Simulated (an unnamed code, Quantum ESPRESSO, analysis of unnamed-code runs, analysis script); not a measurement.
Entries from a set of simulations; values are calculated unless marked as measured.

### H_i (bond centre, by P) in AlP (F-43m): levels and formation energies (Quantum ESPRESSO)

The cell holds 55 atoms: 27 Al, 27 P and 1 H. Its edges and angles: a = 11.598 Å, b = 11.598 Å, c = 11.598 Å, α = 60.0°, β = 60.0°, γ = 60.0°. It derives from AlP (space group F-43m). Nearest the centre at fractional (0.375, 0.375, 0.542): H55 at 0.07 Å, P28 at 1.47 Å, Al29 at 2.12 Å, P30 at 3.03 Å, P12 at 3.03 Å, P24 at 3.04 Å, Al27 at 3.06 Å, Al33 at 3.07 Å.

```
method                                                                                                     : Quantum ESPRESSO plane-wave DFT, PBEsol, GBRV 1.5 PBEsol potentials; relaxation of all atoms of a defect supercell (and 4 further levels or steps)
program                                                                                                    : Quantum ESPRESSO 7.5 and analysis script
settings of one run                                                                                        : k points one point (1/4, 1/4, 1/4), cutoff 544.228 eV, 113 bands, valence P: 5.0, H: 1.0, Al: 3.0 e, potential kinds P: us, H: us, Al: us, pp set GBRV 1.5 PBEsol, ecut scale 0.9, cell from relaxed with Quantum ESPRESSO at this level in an earlier run
cost                                                                                                       : 6 runs, 31 min in all on 4 MPI ranks of Arm Neoverse V1, shared host (the runs of this entry)
notes                                                                                                      : The program’s warnings: negative rho and the system is metallic, specify occupations. Of the steps between neighbouring charges, (0/−1) (1.68 eV) lies outside the gap. Where such a step puts a carrier into a host band, it costs more at these k-points than at the band edge (no band-filling term is applied), and its value means little; where the carrier stays bound, the too small gap or a large relaxation puts the step outside. What this leaves open: PBEsol makes the gap too small and tends to spread out bound carriers; force components of up to 0.22 eV/Å remain in a run at the final settings.
gap of the host                                                                                            : 1.45 eV
formation energy at charge plus 1, Fermi level at the valence top, the exchanged atoms from their elements : 0.43 eV
formation energy at charge 0, Fermi level at the valence top, the exchanged atoms from their elements      : 1.84 eV
```

With Quantum ESPRESSO, H_i (bond centre, by P) has (+1/0) at 1.41 eV from the valence top, in doubt (see the remarks), in a gap of 1.45 eV (charges −1 to +1 were run). The largest correction, 0.179 eV at charge +1, is 0.186 eV from the point charge and -0.007 eV from the shift.

[Logs are printed without paths, hosts, clocks, repeated set-up lines and the standing remarks that a program may print on its own settings, such as how far it seeks lower states.]

[Hosts, paths, dates, database ids (printed as entryN), source tags and the programs' standing remarks are cut or masked in the printed files.]
